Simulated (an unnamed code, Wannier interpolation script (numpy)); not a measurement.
# MnIr: cost and accuracy of the Hall conductivities, part 2 of 2

Aim: repeat the whole chain for MnIr with tighter settings, and see what each step buys.

unnamed code; PBE, plane waves, spinors with spin–orbit coupling; Wannier interpolation.

So far. Step 5 (SCF on spinors, the unnamed code): The run ends ferromagnetic, in the typed pattern. Step 5 (SCF on spinors, the unnamed code): Against the run before, the free energy moves by -223 meV an atom.

## (7) Sums over the zone

Level of this step: Wannier interpolation of PBE plane-wave DFT on spinors with spin-orbit coupling, norm-conserving fully relativistic potentials; rigid bands, intrinsic parts; majority spin along the axis (Wannier interpolation script (numpy)).

The script again builds its own model from the overlaps and sums it.

The input, berry.in:

```
seed = w
model = projections
fermi_energy = 22.62557
temperature = 300
threads = 2
electrons = 16
moments = -0.000 -0.000 1.471  -0.000 -0.000 -0.054
meshes = 12 12 12  30 30 30  48 48 48
reduce_mesh = true
outer_window = 12.37 66.06
frozen_window = 12.37 25.63
subspace_iterations = 15
spread_steps = 150
start = atomic
broadening = 0.2
plane = -0.5 -0.5 -0.0  1 0 0  0 1 0
plane_points = 61
node_window = 0.2
node_mesh = 14
tight_binding_limit = true
bands_file = bands.tsv
path = 0 0 0  0.5 0.5 0.5  0.81164374 0.18835626 0.5  0.5 -0.18835626 0.18835626  0.5 -0 -0  0 0 0
check_window = 1.5
```

Command:

```console
$ python berry.py berry.in
```

What it wrote:

```text
Wannier interpolation of Berry-phase quantities

 bands 86, functions 36, k-points 216 (6 6 6), neighbours 8
 states in the outer window: 62 to 69; frozen: 20 to 24
 subspace: Omega_I = 26.9912 A^2 after 15 iterations; least singular value of the projections 5.55e-02; spread descent 70 steps; share on the trial orbitals 0.9904
 total spread 43.5525 A^2
   n      centre (A)                     spread (A^2)
   1    0.0000    0.0000    6.3598     1.4996
   2    0.0000    0.0000    6.3598     1.5249
   3    0.0000    0.0000    6.3598     1.9221
   4    0.0000    0.0000    6.3598     1.9841
   5    0.0000    0.0000    6.3598     1.7716
   6    0.0000    0.0000    6.3598     1.8283
[...]
sums are averaged over 12 operations of the point group (6 with time reversal)
 Fermi level of the model for 16 electrons at 300 K: 22.6630 eV (+37 meV from the typed one)

 bands on the path within 1.5 eV of the Fermi level: miss against the run's own, r.m.s. 2.3 meV, largest 12 meV (1274 levels)
 model ready after 35 s

 anomalous Hall conductivity at the Fermi level (S/cm)
   mesh            T = 0: yz          zx          xy    |  T: yz          zx          xy       seconds   points summed
   12   12   12          0.0         0.0      -771.1  |         0.0         0.0      -183.6       2.3      1728
   30   30   30          0.0         0.0       615.5  |         0.0         0.0       -98.4       5.4      4104
   48   48   48          0.0         0.0      -227.4  |         0.0         0.0      -227.1      17.6     14040
 mesh 12 12 12: spin Hall z:xy x:yz y:zx     -86.1     660.6      73.3; orbital    5593.6    5634.1    6117.8; Nernst   0.000   0.000   0.515
 mesh 30 30 30: spin Hall z:xy x:yz y:zx    -194.1     635.0      23.8; orbital    5668.7    5735.6    6393.5; Nernst   0.000   0.000  -1.688
 mesh 48 48 48: spin Hall z:xy x:yz y:zx     -27.4     727.2     100.2; orbital    5699.1    5651.6    6347.0; Nernst   0.000   0.000  -2.052
 without the off-diagonal position elements, mesh 30 30 30, at T:         0.0         0.0      -103.6
 largest part removed by the averaging on the shifted mesh 12 12 12 (noise of model and mesh): ahc 205, shc 384, ohc 183

 at the Fermi level, T = 300 K: states below 15.992, density of states 2.064 /eV a cell
 anomalous Nernst conductivity yz zx xy (A/(m K)):     0.000     0.000    -2.052
 plasma energies xx yy zz (eV):    7.218    7.218    5.755
 spin moment of the model (muB):    0.000    0.000    1.512
 orbital moment about the atoms (muB):   0.0000   0.0000   0.0433
 spin Hall conductivity ((hbar/e) S/cm); rows current, columns field
   x      -317.0        0.0        0.0
             0.0      317.0      727.2
             0.0     -100.2        0.0
   y         0.0      317.0     -727.2
           317.0        0.0        0.0
           100.2        0.0        0.0
   z         0.0      -27.4        0.0
            27.4        0.0        0.0
             0.0        0.0        0.0
 orbital (atom-centred) Hall conductivity ((hbar/e) S/cm); rows current, columns field
   x       369.8        0.0        0.0
             0.0     -369.8     5651.6
             0.0    -6347.0        0.0
   y         0.0     -369.8    -5651.6
          -369.8        0.0        0.0
          6347.0        0.0        0.0
   z         0.0     5699.1        0.0
         -5699.1        0.0        0.0
             0.0        0.0        0.0
[...]
curvature map on 61 x 61 points: largest |Omega| x y z (A^2)      101.6      219.9      176.0

 touching points of neighbouring bands within 0.2 eV: 40 found (10 s; the search isn't exhaustive)
    k (fractional)              lower band  E-EF (eV)  Chern number
   0.4737   0.4737   0.4737       20      -0.087 line or unresolved
   0.4766   0.1242   0.4765       14      -0.080 line or unresolved
   0.1241   0.4766   0.4765       14      -0.080 line or unresolved
   0.4769   0.4769   0.1244       14      -0.080 line or unresolved
  -0.4737  -0.4737  -0.4737       20      -0.087 line or unresolved
  -0.4812   0.4279  -0.4091       19       0.179 line or unresolved
   0.4279  -0.4812  -0.4091       19       0.179 line or unresolved
  -0.4091  -0.4812   0.4279       19       0.179 line or unresolved
  -0.4812  -0.4091   0.4279       19       0.179 line or unresolved
   0.4278  -0.4091  -0.4812       19       0.180 line or unresolved
  -0.4091   0.4278  -0.4812       19       0.180 line or unresolved
   0.2422   0.2776  -0.4224       17      -0.175       +1
   0.2776   0.2422  -0.4224       17      -0.175       +1
   0.2778  -0.4222   0.2425       17      -0.175       +1
  -0.4222   0.2778   0.2425       17      -0.175       +1
   0.2424  -0.4222   0.2777       17      -0.175       +1
  -0.4222   0.2424   0.2777       17      -0.175       +1
  -0.4769  -0.4769  -0.1244       14      -0.080 line or unresolved
  -0.1241  -0.4766  -0.4765       14      -0.080 line or unresolved
  -0.4766  -0.1241  -0.4765       14      -0.080 line or unresolved
  -0.3955   0.2347   0.3069       16      -0.005       +1
   0.2347  -0.3955   0.3069       16      -0.005       +1
   0.2347   0.3069  -0.3956       16      -0.005       +1
   0.3069   0.2347  -0.3956       16      -0.005       +1
  -0.3955   0.3070   0.2349       16      -0.006       +1
   0.3070  -0.3955   0.2350       16      -0.006       +1
   0.4916   0.4916  -0.4830       19      -0.173 line or unresolved
   0.1688   0.1877  -0.4814       16      -0.106 line or unresolved
  -0.4815   0.1876   0.1687       16      -0.106 line or unresolved
   0.1876  -0.4815   0.1687       16      -0.106 line or unresolved
   0.4312  -0.1781   0.4311       13       0.123       +1
  -0.1781   0.4312   0.4311       13       0.123       +1
   0.4309   0.4309  -0.1780       13       0.124       +1
  -0.2613  -0.4506  -0.2613       19      -0.136       +1
  -0.4506  -0.2613  -0.2613       19      -0.136       +1
  -0.2613  -0.2613  -0.4505       19      -0.136       +1
  -0.2145  -0.2145   0.4510       16      -0.155       -1
  -0.2145   0.4510  -0.2145       16      -0.155       -1
   0.4510  -0.2145  -0.2145       16      -0.155       -1
  -0.1688  -0.1877   0.4814       16      -0.106 line or unresolved

 done after 82 s
```

Run time: 82 s. Hardware: 2 threads of Arm Neoverse V2, shared host; peak memory 0.98 GiB.

Counting electrons on the dense mesh moves the Fermi energy by +37 meV from the typed one; the mesh and smearing of the self-consistent run and the miss of the model all enter. All sums of the script use the moved value.

The model follows the run's bands within 1.5 eV of the Fermi energy to 2.3 meV r.m.s. and 12 meV at worst, inside the 50 and 400 meV that were set as limits.

On the meshes from coarse to fine the Hall conductivity along the spin axis at 300 K reads -184, -98 and -227 S/cm. The last step changes it by about 57 %, so the sum is not converged.

On the meshes from coarse to fine the spin Hall component z:xy at 300 K reads -86, -194 and -27 (hbar/e) S/cm. The value is small, and the last step changes it by about 167.

## (8) Side by side

```csv
run,Hall conductivity along the spin axis (S/cm),spin Hall conductivity ((hbar/e) S/cm),"miss along the path near the Fermi energy, r.m.s. (eV)",core-minutes
"910 eV, SCF 7×7×7, Wannier 5×5×5",-68,-59,0.00870,23
"1040 eV, SCF 9×9×9, Wannier 6×6×6",-227,-27,0.00232,44
```

The runs together. The anomalous Hall conductivity by shift of the Fermi energy, zero at the neutral filling:

```csv
shift of the Fermi energy (eV),"910 eV, SCF 7×7×7, Wannier 5×5×5 (S/cm)","1040 eV, SCF 9×9×9, Wannier 6×6×6 (S/cm)"
-1.50,140,177
-1.40,-864,-600
-1.30,-417,-296
-1.20,-584,-701
-1.10,-399,-547
-1.00,78.5,116
-0.90,654,646
-0.80,1310,1038
-0.65,1018,378
-0.55,524,436
-0.45,88.9,464
-0.35,80,192
-0.25,26.1,-69.5
-0.15,-382,-319
-0.05,169,-406
0.00,-68.5,-227
0.05,-206,-142
0.15,-56.7,-207
0.25,170,176
0.35,-229,-481
0.45,-1390,-1143
0.55,-691,-652
0.65,-519,-393
0.80,-725,-510
0.90,-729,-552
1.00,-827,-915
1.10,-870,-857
1.20,-633,-732
1.30,-355,-447
1.40,-383,-629
1.50,-843,-672
```

## (9) Outcome

- Hall conductivity along the spin axis, 910 eV, SCF 7×7×7, Wannier 5×5×5: -68 S/cm, in doubt
- Hall conductivity along the spin axis, 1040 eV, SCF 9×9×9, Wannier 6×6×6: -227 S/cm, in doubt

What this shows: From the first to the last of the runs compared the Hall conductivity along the spin axis goes from -68 to -227 S/cm, at 2.0 times the cost; the last two still differ by 159, so even the tightest is not shown to be converged. In doubt for 910 eV, SCF 7×7×7, Wannier 5×5×5: the Hall value (not converged in the mesh; on the coarsest mesh the averaging over the point group removed a part that isn't small against it) and the spin Hall value (not converged in the mesh; on the coarsest mesh the averaging over the point group removed a part that isn't small against it). In doubt for 1040 eV, SCF 9×9×9, Wannier 6×6×6: the Hall value (not converged in the mesh; on the coarsest mesh the averaging over the point group removed a part that isn't small against it) and the spin Hall value (not converged in the mesh; on the coarsest mesh the averaging over the point group removed a part that isn't small against it). 1 further run of the series didn't reach a zone sum or differed in other settings, and is left out. The spin Hall value goes -59? → -27? (? marks a value in doubt). Even the last cutoff lies under the one recommended for the potentials. The net moment goes 1.61 → 1.49 μB, and the miss along the path 8.7 → 2.3 meV. Only the intrinsic part is computed; wherever there are carriers, scattering adds side-jump and skew parts of either sign. The typed magnetic state was kept; it was not shown to be the lowest, and a real sample may order otherwise. The cell comes from a database of computed structures and need not be a phase that has been made.

[Logs and program files are shortened in this print: banners, set-up blocks, solver, clock and traceback lines can be left out without a mark of their own.]

[Logs are printed without paths, hosts, clocks, repeated set-up lines and the standing remarks that a program may print on its own settings, such as how far it seeks lower states.]

[Hosts, paths, dates, database ids (printed as entryN), source tags and the programs' standing remarks are cut or masked in the printed files.]

[Where a cell is said to come from a database of computed structures, the database is the Materials Project.]

[Lattice constants of own cells that a recipe calls measured were typed without a cited source.]
